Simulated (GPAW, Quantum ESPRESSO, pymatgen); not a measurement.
**MnSi (Brownleeite): a ladder of relaxations against experiment**

A determination of MnSi (Brownleeite) (doi:10.1017/S0885715600017504, 1991; from the Crystallography Open Database) has the symmetry P2_13 by its coordinates and, in the standard setting, a = 4.5559 Å; the temperature isn't stated. Of 2 other database entries left by a screen for date, conditions and known doubts (one for each paper, copies merged, outliers from papers on other subjects dropped), 2 agree within 0.3 % on the edges; their volumes differ by -0.5 to +0.1 %. An edge of 4.5598 Å at 298 K is reported in arxiv:cond-mat/0702460. The calculations give a static lattice, without the thermal and zero-point expansion that the measured cell holds, so a cell somewhat smaller than measured can be the better one. How near does each level of theory come, and at what cost?

Calculated with Quantum ESPRESSO 7.5; plane-wave DFT, scalar-relativistic, without spin-orbit coupling; levels PBE, PBEsol, LDA, vdW-DF-cx, rVV10 and PBE-D3(BJ), program as each step says.

This is a report of a sequence of runs, with most program output left out.

## (1) The starting structure

Symmetry: P2_13, No. 198, cubic system. The conventional cell has a = 4.556 Å, b = 4.556 Å, c = 4.556 Å, α = 90.00°, β = 90.00°, γ = 90.00°. Nearest to Mn lie 7 Si at 2.30 to 2.52 Å. Nearest to Si lie 7 Mn at 2.30 to 2.52 Å. Farther neighbours are not listed.

Coordinates:

```cif
data_structure
_symmetry_space_group_name_H-M 'P2_13'
_symmetry_Int_Tables_number 198
_cell_length_a 4.5559
_cell_length_b 4.5559
_cell_length_c 4.5559
_cell_angle_alpha 90.000
_cell_angle_beta 90.000
_cell_angle_gamma 90.000
_cell_volume 94.56
loop_
_atom_site_label
_atom_site_type_symbol
_atom_site_symmetry_multiplicity
_atom_site_Wyckoff_symbol
_atom_site_fract_x
_atom_site_fract_y
_atom_site_fract_z
_atom_site_occupancy
Mn1 Mn 4 a 0.13950 0.13950 0.13950 1
Si1 Si 4 a 0.84740 0.84740 0.84740 1
```

## (2) PBE, the base run (Quantum ESPRESSO, GBRV 1.5 ultrasoft)

PBE is the base level; it sets the cell against which the other runs are read. The cutoff is 544 eV.

Input file pw.in:

```
&control
  calculation = 'vc-relax'
  pseudo_dir = './'
  outdir = './tmp'
  disk_io = 'none'
  tstress = .true.
  tprnfor = .true.
  forc_conv_thr = 3.89e-04
  etot_conv_thr = 1.0e-4
  nstep = 60
/
&system
  ibrav = 0
  nat = 8
  ntyp = 2
  ecutwfc = 40
  ecutrho = 240
  occupations = 'smearing'
  smearing = 'fd'
  degauss = 0.00367
  nspin = 2
  starting_magnetization(1) = 0.60
/
&electrons
  conv_thr = 4.0e-08
  mixing_beta = 0.4
  electron_maxstep = 120
/
&ions
/
&cell
  press_conv_thr = 0.15
/
ATOMIC_SPECIES
  Mn 54.938 mn_pbe_v1.5.uspp.F.UPF
  Si 28.085 si_pbe_v1.uspp.F.UPF
CELL_PARAMETERS angstrom
  4.55590000 0.00000000 0.00000000
  0.00000000 4.55590000 0.00000000
  0.00000000 0.00000000 4.55590000
ATOMIC_POSITIONS crystal
  Mn 0.13950000 0.13950000 0.13950000
  Mn 0.36050000 0.86050000 0.63950000
  Mn 0.63950000 0.36050000 0.86050000
  Mn 0.86050000 0.63950000 0.36050000
  Si 0.84740000 0.84740000 0.84740000
  Si 0.65260000 0.15260000 0.34740000
  Si 0.34740000 0.65260000 0.15260000
  Si 0.15260000 0.34740000 0.65260000
K_POINTS automatic
  7 7 7 0 0 0
```

The run is started by

```sh
OMP_NUM_THREADS=1 mpirun -n 8 pw.x -nk 8 -in pw.in > pw.x.log
```

It took 2.4 min on 8 MPI ranks of Arm Neoverse V2, shared host; peak memory 0.93 GiB.

Relaxation path:

```
step  energy less that of the first step (eV)  largest force (eV/Å)  volume (Å³)
   1                                   0.0000                0.4096        94.56
   2                                  -0.0606                0.2092        91.86
   3                                  -0.0663                0.1397        91.93
   4                                  -0.0701                0.0632        91.99
   5                                  -0.0714                0.0008        92.21
   6                                  -0.0714                0.0006        92.20
   7                                  -0.0710                0.0006        92.20
```

```
conventional cell, symmetrised  before  after  change
                         a (Å)   4.556  4.518  -0.8 %
                         b (Å)   4.556  4.518  -0.8 %
                         c (Å)   4.556  4.518  -0.8 %
              volume (Å³/atom)   11.82  11.52  -2.5 %
```

The atoms that moved most (Å, as changes of fractional coordinates times the final cell):

```
atom      dx      dy      dz  length
 Mn1  -0.014  -0.014  -0.014   0.023
 Mn2   0.014   0.014  -0.014   0.023
 Mn3  -0.014   0.014   0.014   0.023
 Mn4   0.014  -0.014   0.014   0.023
 Si5  -0.010  -0.010  -0.010   0.017
 Si6   0.010   0.010  -0.010   0.017
 Si7  -0.010   0.010   0.010   0.017
 Si8   0.010  -0.010   0.010   0.017
```

Final coordinates:

```
Mn Si
1.0
     4.51757    0.00000    0.00000
     0.00000    4.51757    0.00000
     0.00000    0.00000    4.51757
Mn Si
4 4
Cartesian
  0.6167 0.6167 0.6167
  1.6421 3.9009 2.8755
  2.8755 1.6421 3.9009
  3.9009 2.8755 1.6421
  3.8182 3.8182 3.8182
  2.9581 0.6993 1.5594
  1.5594 2.9581 0.6993
  0.6993 1.5594 2.9581
```

Quantum ESPRESSO ends a cell relaxation with one calculation on a basis chosen anew, whose energy isn't comparable with those of the walk. The program keeps the symmetry of the start, so no distortion to lower symmetry was tested.

Conventional cell: a = 4.5176 Å (-0.84 %); volume 11.525 Å³ an atom; total moment 3.93 μB a primitive cell.

PBE: volume error -2.5 %.

## (3) PBEsol

PBEsol was built with lattice constants of solids in mind.

pw.in: that of step 2 with these lines changed.

```diff
@@ -34,4 +34,4 @@
 ATOMIC_SPECIES
-  Mn 54.938 mn_pbe_v1.5.uspp.F.UPF
-  Si 28.085 si_pbe_v1.uspp.F.UPF
+  Mn 54.938 mn_pbesol_v1.5.uspp.F.UPF
+  Si 28.085 si_pbesol_v1.uspp.F.UPF
 CELL_PARAMETERS angstrom
```

The job ended after 2.3 min (8 MPI ranks; peak memory 0.93 GiB).

Conventional cell: a = 4.4709 Å (-1.87 %); volume 11.171 Å³ an atom; total moment 3.68 μB a primitive cell.

PBEsol: volume error -5.5 %, against -2.5 % for PBE; the edges move by 1.03 % at most.

## (4) LDA

The local density approximation comes next; it usually gives cells that are too small.

pw.in: that of step 3 with these lines changed.

```diff
@@ -34,4 +34,4 @@
 ATOMIC_SPECIES
-  Mn 54.938 mn_pbesol_v1.5.uspp.F.UPF
-  Si 28.085 si_pbesol_v1.uspp.F.UPF
+  Mn 54.938 mn_lda_v1.5.uspp.F.UPF
+  Si 28.085 si_lda_v1.uspp.F.UPF
 CELL_PARAMETERS angstrom
```

The job ended after 2.5 min (8 MPI ranks; peak memory 0.85 GiB; 20 min of CPU time).

Conventional cell: a = 4.4267 Å (-2.84 %); volume 10.843 Å³ an atom; total moment 2.30 μB a primitive cell.

LDA: volume error -8.3 %, against -2.5 % for PBE; the edges move by 2.01 % at most. The moment changes too, from 3.93 to 2.30 μB, and moment and volume are coupled.

## (5) vdW-DF-cx

vdW-DF-cx is a nonlocal functional that holds dispersion in the density itself; it runs on the PBE potentials.

pw.in: that of step 4 with these lines changed.

```diff
@@ -20,2 +20,3 @@
   degauss = 0.00367
+  input_dft = 'vdw-df-cx'
   nspin = 2
@@ -34,4 +35,4 @@
 ATOMIC_SPECIES
-  Mn 54.938 mn_lda_v1.5.uspp.F.UPF
-  Si 28.085 si_lda_v1.uspp.F.UPF
+  Mn 54.938 mn_pbe_v1.5.uspp.F.UPF
+  Si 28.085 si_pbe_v1.uspp.F.UPF
 CELL_PARAMETERS angstrom
```

Run time: 3.2 min. Hardware: 8 MPI ranks; peak memory 1.5 GiB.

Conventional cell: a = 4.4840 Å (-1.58 %); volume 11.270 Å³ an atom; total moment 3.73 μB a primitive cell.

vdW-DF-cx: volume error -4.7 %, against -2.5 % for PBE; the edges move by 0.74 % at most.

## (6) rVV10

rVV10 joins a stiff exchange to a nonlocal correlation term; it runs on the PBE potentials.

pw.in: that of step 5 with these lines changed.

```diff
@@ -20,3 +20,3 @@
   degauss = 0.00367
-  input_dft = 'vdw-df-cx'
+  input_dft = 'rvv10'
   nspin = 2
```

The job ended after 2.5 min (8 MPI ranks; peak memory 1.5 GiB).

Conventional cell: a = 4.5347 Å (-0.47 %); volume 11.656 Å³ an atom; total moment 3.92 μB a primitive cell.

rVV10: volume error -1.4 %, against -2.5 % for PBE; the edges move by 0.38 % at most.

## (7) PBE (QE, PseudoDojo)

Quantum ESPRESSO runs PBE again with another set of potentials, PseudoDojo 0.4.1 norm-conserving, and a cutoff of 1143 eV that wasn't tested.

pw.in: that of step 6 with these lines changed.

```diff
@@ -15,4 +15,4 @@
   ntyp = 2
-  ecutwfc = 40
-  ecutrho = 240
+  ecutwfc = 84
+  ecutrho = 336
   occupations = 'smearing'
@@ -20,3 +20,2 @@
   degauss = 0.00367
-  input_dft = 'rvv10'
   nspin = 2
@@ -35,4 +34,4 @@
 ATOMIC_SPECIES
-  Mn 54.938 mn_pbe_v1.5.uspp.F.UPF
-  Si 28.085 si_pbe_v1.uspp.F.UPF
+  Mn 54.938 Mn.upf
+  Si 28.085 Si.upf
 CELL_PARAMETERS angstrom
```

The job ended after 6.5 min (8 MPI ranks; peak memory 1.4 GiB; 52 min of CPU time).

Conventional cell: a = 4.5125 Å (-0.95 %); volume 11.486 Å³ an atom; total moment 3.98 μB a primitive cell.

The last calculation, on a fresh basis, leaves -0.47 GPa. That residue limits the comparison, and a cutoff test may show a larger error.

PBE (QE, PseudoDojo): volume error -2.8 %, against -2.5 % for PBE; the edges move by 0.11 % at most.

## (8) PBE-D3(BJ)

Semilocal functionals miss long-range dispersion, so an attractive term is added, which should shrink the cell.

pw.in: that of step 7 with these lines changed.

```diff
@@ -15,4 +15,4 @@
   ntyp = 2
-  ecutwfc = 84
-  ecutrho = 336
+  ecutwfc = 40
+  ecutrho = 240
   occupations = 'smearing'
@@ -20,2 +20,5 @@
   degauss = 0.00367
+  vdw_corr = 'dft-d3'
+  dftd3_version = 4
+  dftd3_threebody = .false.
   nspin = 2
@@ -34,4 +37,4 @@
 ATOMIC_SPECIES
-  Mn 54.938 Mn.upf
-  Si 28.085 Si.upf
+  Mn 54.938 mn_pbe_v1.5.uspp.F.UPF
+  Si 28.085 si_pbe_v1.uspp.F.UPF
 CELL_PARAMETERS angstrom
```

It took 2.4 min on 8 MPI ranks; peak memory 0.99 GiB; 19 min of CPU time.

Conventional cell: a = 4.4713 Å (-1.86 %); volume 11.174 Å³ an atom; total moment 3.81 μB a primitive cell.

PBE-D3(BJ): volume error -5.5 %, against -2.5 % for PBE; the edges move by 1.02 % at most.

## (9) Side by side

```
                 run  Δa (%)  ΔV (%)  largest atom shift from the start (Å)  wall time
                 PBE   -0.84    -2.5                                  0.023    2.4 min
              PBEsol   -1.87    -5.5                                  0.018    2.3 min
                 LDA   -2.84    -8.3                                  0.016    2.5 min
           vdW-DF-cx   -1.58    -4.7                                  0.020    3.2 min
               rVV10   -0.47    -1.4                                  0.019    2.5 min
PBE (QE, PseudoDojo)   -0.95    -2.8                                  0.022    6.5 min
          PBE-D3(BJ)   -1.86    -5.5                                  0.016    2.4 min
```

Shifts are changes of fractional coordinates times the final cell. Quantum ESPRESSO times are on 8 MPI ranks of Arm Neoverse V2, shared host.

## (10) Summary of results

| Item | Value |
| --- | --- |
| measured volume | 11.820 Å³ an atom |
| range over the levels shown, base settings | -8.3 to -1.4 % |
| a, rVV10 | 4.5347 Å (measured 4.5559 Å) |

**Reading.** Among the levels shown here at base settings, second runs of a level in another program or with other potentials apart, nearest the measured volume is rVV10 (-1.4 %) and furthest LDA (-8.3 %). Thermal and zero-point motion add to the measured volume, from a few tenths of a percent in stiff or open networks to a few percent in soft salts, soft metals and crystals of the lightest elements, and a static lattice lacks it, so the fair target lies somewhat below the measured value, by an amount that wasn't calculated. The other entries differ from the reference by up to 0.5 % in volume. The order among levels that lie close together is therefore not settled, and convergence was looked at for the base level at most. Even PBE lies below the measured volume. Dispersion changes the volume by -3.0 points in PBE-D3(BJ). PBE (QE, PseudoDojo) lands -0.3 points from the PBE run with GBRV potentials; its own cutoff and mesh weren't tested. All magnetic runs start ferromagnetic and no other order was tried. Where the real compound is an antiferromagnet or a paramagnet, as most 3d oxides, halides and chalcogenides are, the errors mix the functional with the wrong order and are no fair test of it. No denser mesh was run at the base level, so convergence in that isn't shown. Among the Quantum ESPRESSO levels shown, wall times run from 2.3 min (PBEsol) to 3.2 min (vdW-DF-cx); they depend on the number of relaxation steps and on a shared host as well as on the functional. The series held 10 more runs that this account leaves out, of which 2 used unsound settings on purpose and 3 others didn't finish. A further level at base settings is among them, so «nearest», «furthest» and the ranges hold for the levels shown alone.

[Logs are printed without paths, hosts, clocks, repeated set-up lines and the standing remarks that a program may print on its own settings, such as how far it seeks lower states.]

[Hosts, paths, dates, database ids (printed as entryN), source tags and the programs' standing remarks are cut or masked in the printed files.]

[Quantum ESPRESSO's closing line is left out.]
